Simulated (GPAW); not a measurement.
# Si on a B site in HfB: the Si K absorption edge, part 3 of 3

Aim: near-edge spectra at the defect, next to it and farther off in Si on a B site in HfB.

GPAW 26.7.0; X-ray absorption from dipole matrix elements to empty bands, plane-wave PAW PBE.

So far. Step 5 (Spectrum with XCH, Si atom 9): Main maxima below 24 eV (height): 2.1 eV (0.92), 7.3 eV (0.99) and 16.9 eV (2.23). A K edge sees empty p states on the absorber. Step 5 (Spectrum with XCH, Si atom 9): The total-energy difference is 1833.70 eV. The tabulated edge of the element is 1839 eV. The functional leaves an error of a few eV in such absolute values.

**7. Spectrum with XCH, B atom 10**

The holes are 6.5 Å apart. The excited electron is kept in the cell, where it fills the lowest empty states and screens the hole. After the field has converged, empty bands are computed with the density fixed and the dipole matrix elements are summed.

The absorber has 6 Hf at 2.31 Å (octahedral; 3.3 Å from the defect atom).

Input file xas.py:

```python
import numpy as np
from ase import Atoms
from ase.parallel import parprint, paropen
from gpaw import GPAW, PW, FermiDirac, Mixer, MixerDif, setup_paths
from gpaw.test import gen
setup_paths.insert(0, '.')
gen('B', name='fch1s', xcname='PBE', corehole=(1, 0, 1), write_xml=True)
from gpaw.mpi import world
world.barrier()

atoms = Atoms('Hf8SiB7',
    cell=[[0, 4.62, 4.62],
     [4.62, 0, 4.62],
     [4.62, 4.62, 0]],
    scaled_positions=[[0.25, 0.25, 0.25],
     [0.2606878, 0.2606878, 0.7393122],
     [0.2606878, 0.7393122, 0.2606878],
     [0.7393122, 0.2606878, 0.2606878],
     [0.2606878, 0.7393122, 0.7393122],
     [0.7393122, 0.2606878, 0.7393122],
     [0.7393122, 0.7393122, 0.2606878],
     [0.75, 0.75, 0.75],
     [0, 0, 0],
     [0, 0, 0.5],
     [0, 0.5, 0],
     [0.5, 0, 0],
     [0, 0.5, 0.5],
     [0.5, 0, 0.5],
     [0.5, 0.5, 0],
     [0.5, 0.5, 0.5]],
    magmoms=[0.0, 0.0, 0.0, 0.0, 0.0, 0.0, 0.0, 0.0, 0.5, 0.0, 0.0, 0.0, 0.0, 0.0, 0.0, 0.0],
    pbc=True)
atoms.calc = calc = GPAW(legacy_gpaw=True, mode=PW(400, force_complex_dtype=True), xc='PBE', setups={9: 'fch1s'},
    kpts={'size': (4, 4, 4), 'gamma': True}, occupations=FermiDirac(0.1),
    charge=-1, mixer=MixerDif(0.05, 8, 50), maxiter=150,
    convergence={'density': 0.0001, 'eigenstates': 1e-6}, txt='scf.txt')
energy = atoms.get_potential_energy() + calc.get_reference_energy()
ef = calc.get_fermi_level()
out = dict(energy=energy, fermi=ef, forces=atoms.get_forces().tolist(), magmoms=atoms.get_magnetic_moments().tolist())
parprint(f'all-electron energy {energy:.4f} eV, Fermi level {ef:.4f} eV')
ev = np.array([[calc.get_eigenvalues(k, s) for k in range(len(calc.get_ibz_k_points()))] for s in range(calc.get_number_of_spins())])
out['homo'], out['lumo'], out['counts'] = ev[ev < ef].max(), ev[ev > ef].min(), sorted(set((ev < ef).sum((0, 2)).tolist()))
out['filled'] = (ev[:, 0] < ef).sum(1).tolist()

from ase.units import Ha
from gpaw.xas import dipole_matrix_elements
nb = int(calc.get_number_of_electrons() / 2) + 134
top, nb = nb, nb + 8 + nb // 12
nscf = calc.fixed_density(kpts={'size': (6, 6, 6), 'gamma': True}, nbands=nb,
    convergence={'bands': top, 'eigenstates': 5e-3}, maxiter=60, txt='nscf.txt')
cell = atoms.cell.array
ops = [cell.T @ U.T @ np.linalg.inv(cell.T) for U in nscf.wfs.kd.symmetry.op_scc]
E = np.arange(-6, 28, 0.1)
fwhm = np.interp(E, [4, 25], [0.9, 3.5])
Y, X, zero, highest = 0, 0, 1e9, 1e9
for spin in range(nscf.get_number_of_spins()):
    wfs = nscf.wfs
    mine = wfs.bd.get_slice()  # this rank's bands
    A = dipole_matrix_elements(wfs.setups[9])
    eps = np.zeros((wfs.kd.nibzkpts, nb))
    d = np.zeros((3, A.shape[1], wfs.kd.nibzkpts, nb), complex)
    for kpt in wfs.kpt_u:
        if kpt.s == spin and 9 in kpt.P_ani:
            eps[kpt.k, mine] = kpt.eps_n * Ha
            d[:, :, kpt.k, mine] = (kpt.weight * wfs.nspins / 2) ** 0.5 * np.inner(A, kpt.P_ani[9])
    world.sum(eps)
    world.sum(d)
    T = np.einsum('amkn,bmkn->abkn', d, d.conj()).real
    T = sum(np.einsum('ai,ijkn,bj->abkn', R, T, R) for R in ops) / len(ops)
    empty = eps > ef
    zero, highest = min(zero, eps[empty].min()), min(highest, eps[:, top - 1].min())
    lines = [(eps, T, empty)] if spin == 0 else lines + [(eps, T, empty)]
for eps, T, empty in lines:
    f = np.einsum('aakn->akn', T).reshape(3, -1)
    x = eps.ravel() - zero
    w = np.interp(x, E, fwhm) / 2.35482
    g = np.exp(-0.5 * ((E[:, None] - x) / w) ** 2) / (w * (2 * np.pi) ** 0.5)
    Y = Y + (f * empty.ravel()) @ g.T
    X = X + (f * ~empty.ravel()) @ g.T
out.update(E=E.round(2).tolist(), xas=Y.tolist(), xes=X.tolist(), zero=zero, valid=highest - zero, nk=len(eps), nb=nb)
for i in range(0, len(E), 10):
    parprint(f'{E[i]:7.2f}', *(f'{v:10.3e}' for v in Y[:, i]))
import json
with paropen('out.json', 'w') as f:
    json.dump(out, f)
```

The run is started by

```bash
OMP_NUM_THREADS=1 mpirun -n 4 gpaw python xas.py
```

Numbers of over 12 decimals in the logs are rounded to 6 here.

Output:

```text
Input parameters:
  charge: -1
  convergence: {density: 0.0001,
                eigenstates: 1e-06}
  kpts: {gamma: True,
         size: (4, 4, 4)}
  maxiter: 150
  mixer: {backend: pulay,
          beta: 0.05,
          method: difference,
          nmaxold: 8,
          weight: 50}
  mode: {ecut: 400.0,
         force_complex_dtype: True,
         name: pw}
  occupations: {fixmagmom: False,
[...]
2s:      -0.872538    -0.873275
2p:      -0.649578    -0.650581
*d:                   -0.077574
*f:                   -0.014711
-------------------------------
all-electron energy -3291590.7685 eV, Fermi level 11.0070 eV
  -6.00  3.109e-59  3.109e-59  4.717e-59
  -5.00  8.461e-43  8.461e-43  1.197e-42
  -4.00  2.565e-29  2.565e-29  3.362e-29
  -3.00  8.915e-19  8.915e-19  1.072e-18
[...]
26.00  4.460e-04  4.460e-04  3.720e-04
  27.00  4.956e-04  4.956e-04  4.377e-04
[key lines of the parts left out:]
Converged after 19 iterations.
Dipole moment: (-0.000000, -0.000000, -0.000000) |e|*Ang
Free energy:   -136.267562
Fermi level: 11.00702
```

The job ended after 8.1 min (4 MPI ranks of Arm Neoverse V1, shared host; peak memory 1 GiB).

The B K spectrum, B atom 10, excited-electron core hole (neutral cell) (energy from the lowest empty level; intensity scaled to a mean of 1 over the first 20 eV):

| E (eV) | isotropic | ε ∥ x | ε ∥ z |
| --- | --- | --- | --- |
| -2.00 | 0.00 | 0.00 | 0.00 |
| -1.25 | 0.00 | 0.00 | 0.00 |
| -0.50 | 0.06 | 0.06 | 0.06 |
| 0.25 | 0.56 | 0.56 | 0.56 |
| 1.00 | 0.76 | 0.76 | 0.76 |
| 1.75 | 0.84 | 0.86 | 0.80 |
| 2.50 | 0.73 | 0.71 | 0.78 |
| 3.25 | 0.64 | 0.65 | 0.61 |
| 4.00 | 0.79 | 0.85 | 0.68 |
| 4.75 | 0.97 | 1.02 | 0.87 |
| 5.50 | 1.31 | 1.36 | 1.21 |
| 6.25 | 1.38 | 1.34 | 1.45 |
| 7.00 | 1.30 | 1.25 | 1.41 |
| 7.75 | 1.00 | 0.96 | 1.07 |
| 8.50 | 0.78 | 0.79 | 0.76 |
| 9.25 | 0.65 | 0.69 | 0.58 |
| 10.00 | 0.53 | 0.55 | 0.48 |
| 10.75 | 0.64 | 0.65 | 0.60 |
| 11.50 | 0.91 | 0.94 | 0.85 |
| 12.25 | 1.37 | 1.39 | 1.34 |
| 13.00 | 1.87 | 1.84 | 1.92 |
| 13.75 | 1.98 | 1.93 | 2.08 |
| 14.50 | 1.74 | 1.70 | 1.84 |
| 15.25 | 1.45 | 1.40 | 1.54 |
| 16.00 | 1.18 | 1.12 | 1.30 |
| 16.75 | 0.96 | 0.90 | 1.07 |
| 17.50 | 0.79 | 0.77 | 0.84 |
| 18.25 | 0.66 | 0.67 | 0.63 |
| 19.00 | 0.53 | 0.56 | 0.45 |
| 19.75 | 0.41 | 0.45 | 0.33 |
| 20.50 | 0.34 | 0.38 | 0.27 |
| 21.25 | 0.33 | 0.36 | 0.26 |
| 22.00 | 0.34 | 0.37 | 0.27 |
| 22.75 | 0.34 | 0.38 | 0.28 |
| 23.50 | 0.35 | 0.38 | 0.29 |
| 24.25 | 0.36 | 0.39 | 0.31 |
| 25.00 | 0.40 | 0.42 | 0.34 |
| 25.75 | 0.45 | 0.48 | 0.39 |
| 26.50 | 0.50 | 0.53 | 0.45 |
| 27.25 | 0.54 | 0.56 | 0.50 |

Main maxima below 24 eV (height): 1.8 eV (0.84), 6.1 eV (1.38) and 13.5 eV (2.00). 

The total-energy difference is 184.94 eV. The functional leaves an error of a few eV in such absolute values.

**8. Spectrum with XCH, B atom 16**

The holes are 6.5 Å apart. The excited electron is kept in the cell, where it fills the lowest empty states and screens the hole. After the field has converged, empty bands are computed with the density fixed and the dipole matrix elements are summed.

The absorber has 6 Hf at 2.21 Å (octahedral; 4.6 Å from the defect atom).

Changes to xas.py since step 7:

```diff
@@ -32,3 +32,3 @@
     pbc=True)
-atoms.calc = calc = GPAW(legacy_gpaw=True, mode=PW(400, force_complex_dtype=True), xc='PBE', setups={9: 'fch1s'},
+atoms.calc = calc = GPAW(legacy_gpaw=True, mode=PW(400, force_complex_dtype=True), xc='PBE', setups={15: 'fch1s'},
     kpts={'size': (4, 4, 4), 'gamma': True}, occupations=FermiDirac(0.1),
@@ -58,3 +58,3 @@
     mine = wfs.bd.get_slice()  # this rank's bands
-    A = dipole_matrix_elements(wfs.setups[9])
+    A = dipole_matrix_elements(wfs.setups[15])
     eps = np.zeros((wfs.kd.nibzkpts, nb))
@@ -62,5 +62,5 @@
     for kpt in wfs.kpt_u:
-        if kpt.s == spin and 9 in kpt.P_ani:
+        if kpt.s == spin and 15 in kpt.P_ani:
             eps[kpt.k, mine] = kpt.eps_n * Ha
-            d[:, :, kpt.k, mine] = (kpt.weight * wfs.nspins / 2) ** 0.5 * np.inner(A, kpt.P_ani[9])
+            d[:, :, kpt.k, mine] = (kpt.weight * wfs.nspins / 2) ** 0.5 * np.inner(A, kpt.P_ani[15])
     world.sum(eps)
```

Output:

```text
Input parameters:
  charge: -1
  convergence: {density: 0.0001,
                eigenstates: 1e-06}
  kpts: {gamma: True,
         size: (4, 4, 4)}
  maxiter: 150
  mixer: {backend: pulay,
          beta: 0.05,
          method: difference,
          nmaxold: 8,
          weight: 50}
  mode: {ecut: 400.0,
         force_complex_dtype: True,
         name: pw}
  occupations: {fixmagmom: False,
[...]
2s:      -0.872538    -0.873275
2p:      -0.649578    -0.650581
*d:                   -0.077574
*f:                   -0.014711
-------------------------------
all-electron energy -3291591.3375 eV, Fermi level 11.0758 eV
  -6.00  1.575e-59  1.575e-59  1.575e-59
  -5.00  3.708e-43  3.708e-43  3.708e-43
  -4.00  9.582e-30  9.582e-30  9.582e-30
  -3.00  2.840e-19  2.840e-19  2.840e-19
[...]
26.00  3.016e-04  3.016e-04  3.016e-04
  27.00  3.548e-04  3.548e-04  3.548e-04
[key lines of the parts left out:]
Converged after 20 iterations.
Dipole moment: (-0.000000, -0.000000, -0.000000) |e|*Ang
Free energy:   -136.838460
Fermi level: 11.07583
```

Elapsed: 3.2 min, on 4 MPI ranks; peak memory 0.81 GiB; 13 min of CPU time.

The B K spectrum, B atom 16, excited-electron core hole (neutral cell) (energy from the lowest empty level; intensity scaled to a mean of 1 over the first 20 eV):

| E (eV) | intensity |
| --- | --- |
| -2.0 | 0.00 |
| -1.4 | 0.00 |
| -0.8 | 0.00 |
| -0.2 | 0.08 |
| 0.4 | 0.31 |
| 1.0 | 0.42 |
| 1.6 | 0.60 |
| 2.2 | 0.63 |
| 2.8 | 0.52 |
| 3.4 | 0.56 |
| 4.0 | 0.66 |
| 4.6 | 0.83 |
| 5.2 | 1.11 |
| 5.8 | 1.39 |
| 6.4 | 1.80 |
| 7.0 | 2.35 |
| 7.6 | 2.13 |
| 8.2 | 1.08 |
| 8.8 | 0.39 |
| 9.4 | 0.26 |
| 10.0 | 0.33 |
| 10.6 | 0.44 |
| 11.2 | 0.58 |
| 11.8 | 0.78 |
| 12.4 | 1.03 |
| 13.0 | 1.23 |
| 13.6 | 1.29 |
| 14.2 | 1.26 |
| 14.8 | 1.22 |
| 15.4 | 1.24 |
| 16.0 | 1.34 |
| 16.6 | 1.47 |
| 17.2 | 1.52 |
| 17.8 | 1.42 |
| 18.4 | 1.20 |
| 19.0 | 0.96 |
| 19.6 | 0.76 |
| 20.2 | 0.63 |
| 20.8 | 0.55 |
| 21.4 | 0.49 |
| 22.0 | 0.44 |
| 22.6 | 0.39 |
| 23.2 | 0.34 |
| 23.8 | 0.30 |
| 24.4 | 0.29 |
| 25.0 | 0.30 |
| 25.6 | 0.32 |
| 26.2 | 0.35 |
| 26.8 | 0.39 |
| 27.4 | 0.43 |

Main maxima below 24 eV (height): 2.0 eV (0.64), 7.2 eV (2.41), 13.6 eV (1.29) and 17.1 eV (1.52). 

The total-energy difference is 184.37 eV.

**9. The sites side by side**

| atom | surroundings | onset shift (eV) | energy of the highest intensity below 16 eV |
| --- | --- | --- | --- |
| 10 | 6 Hf at 2.31 Å (octahedral; 3.3 Å from the defect atom) | +0.00 | 13.5 |
| 16 | 6 Hf at 2.21 Å (octahedral; 4.6 Å from the defect atom) | -0.57 | 7.2 |

On one energy scale, from the first site's zero:

| E (eV) | atom 10 | atom 16 |
| --- | --- | --- |
| -2.0 | 0.00 | 0.00 |
| -1.0 | 0.00 | 0.03 |
| 0.0 | 0.36 | 0.35 |
| 1.0 | 0.76 | 0.59 |
| 2.0 | 0.84 | 0.56 |
| 3.0 | 0.63 | 0.59 |
| 4.0 | 0.79 | 0.82 |
| 5.0 | 1.07 | 1.29 |
| 6.0 | 1.38 | 1.97 |
| 7.0 | 1.30 | 2.17 |
| 8.0 | 0.90 | 0.57 |
| 9.0 | 0.71 | 0.27 |
| 10.0 | 0.53 | 0.43 |
| 11.0 | 0.71 | 0.69 |
| 12.0 | 1.19 | 1.09 |
| 13.0 | 1.87 | 1.29 |
| 14.0 | 1.92 | 1.23 |
| 15.0 | 1.55 | 1.26 |
| 16.0 | 1.18 | 1.47 |
| 17.0 | 0.90 | 1.47 |
| 18.0 | 0.70 | 1.13 |
| 19.0 | 0.53 | 0.77 |
| 20.0 | 0.38 | 0.57 |
| 21.0 | 0.33 | 0.48 |
| 22.0 | 0.34 | 0.39 |
| 23.0 | 0.35 | 0.31 |
| 24.0 | 0.36 | 0.29 |
| 25.0 | 0.40 | 0.32 |
| 26.0 | 0.47 | 0.37 |
| 27.0 | 0.53 | 0.44 |

**10. What came out**

```
absorber and edge                                    : Si K, atom 9 of the ground-state input (counted from 1)
surroundings                                         : 6 Hf at 2.41 Å (octahedral; the defect atom itself)
highest intensity below 16 eV                        : 15.9 eV above the zero, height 1.99
photon energy of the zero (spin-polarised hole, raw) : 1833.7 eV (uncertain by a few eV)
```

What this shows: The Si K edge of atom 9, with 6 Hf at 2.41 Å (octahedral; the defect atom itself), has its main maxima at 2.1 eV (0.92), 7.3 eV (0.99) and 16.9 eV (2.23) above the zero, which lies near 1834 eV in photon energy (uncertain by a few eV) (Gaussian full width 0.9 eV up to 4 eV, rising linearly to 3.5 eV at 25 eV). The B K spectra of the 2 sites differ in shape by up to 37 % r.m.s. after the best shift, and their zeros spread over 0.57 eV. The hole lies in one spin channel, while the script sums the empty states of both and takes the lower zero; where the two channels are split, this blurs and shifts the curve. The starting moments shrank to 0.00 μB or less, so this is hardly a magnetic state. In so small a cell the defects form an ordered array, and no site is far from one.

[Banner, clock and machine lines of the logs are left out without a mark of their own.]

[Logs are printed without paths, hosts, clocks, repeated set-up lines and the standing remarks that a program may print on its own settings, such as how far it seeks lower states.]

[Hosts, paths, dates, database ids (printed as entryN), source tags and the programs' standing remarks are cut or masked in the printed files.]

[Lists of maxima count a maximum above −3 eV only where it reaches 4 % of the highest in the window and stands out from its surroundings by 2 % of it (1.5 % where it reaches 55 %); shoulders and weaker maxima are passed over, and of the rest the first, up to two pre-edge ones and the few strongest are named.]
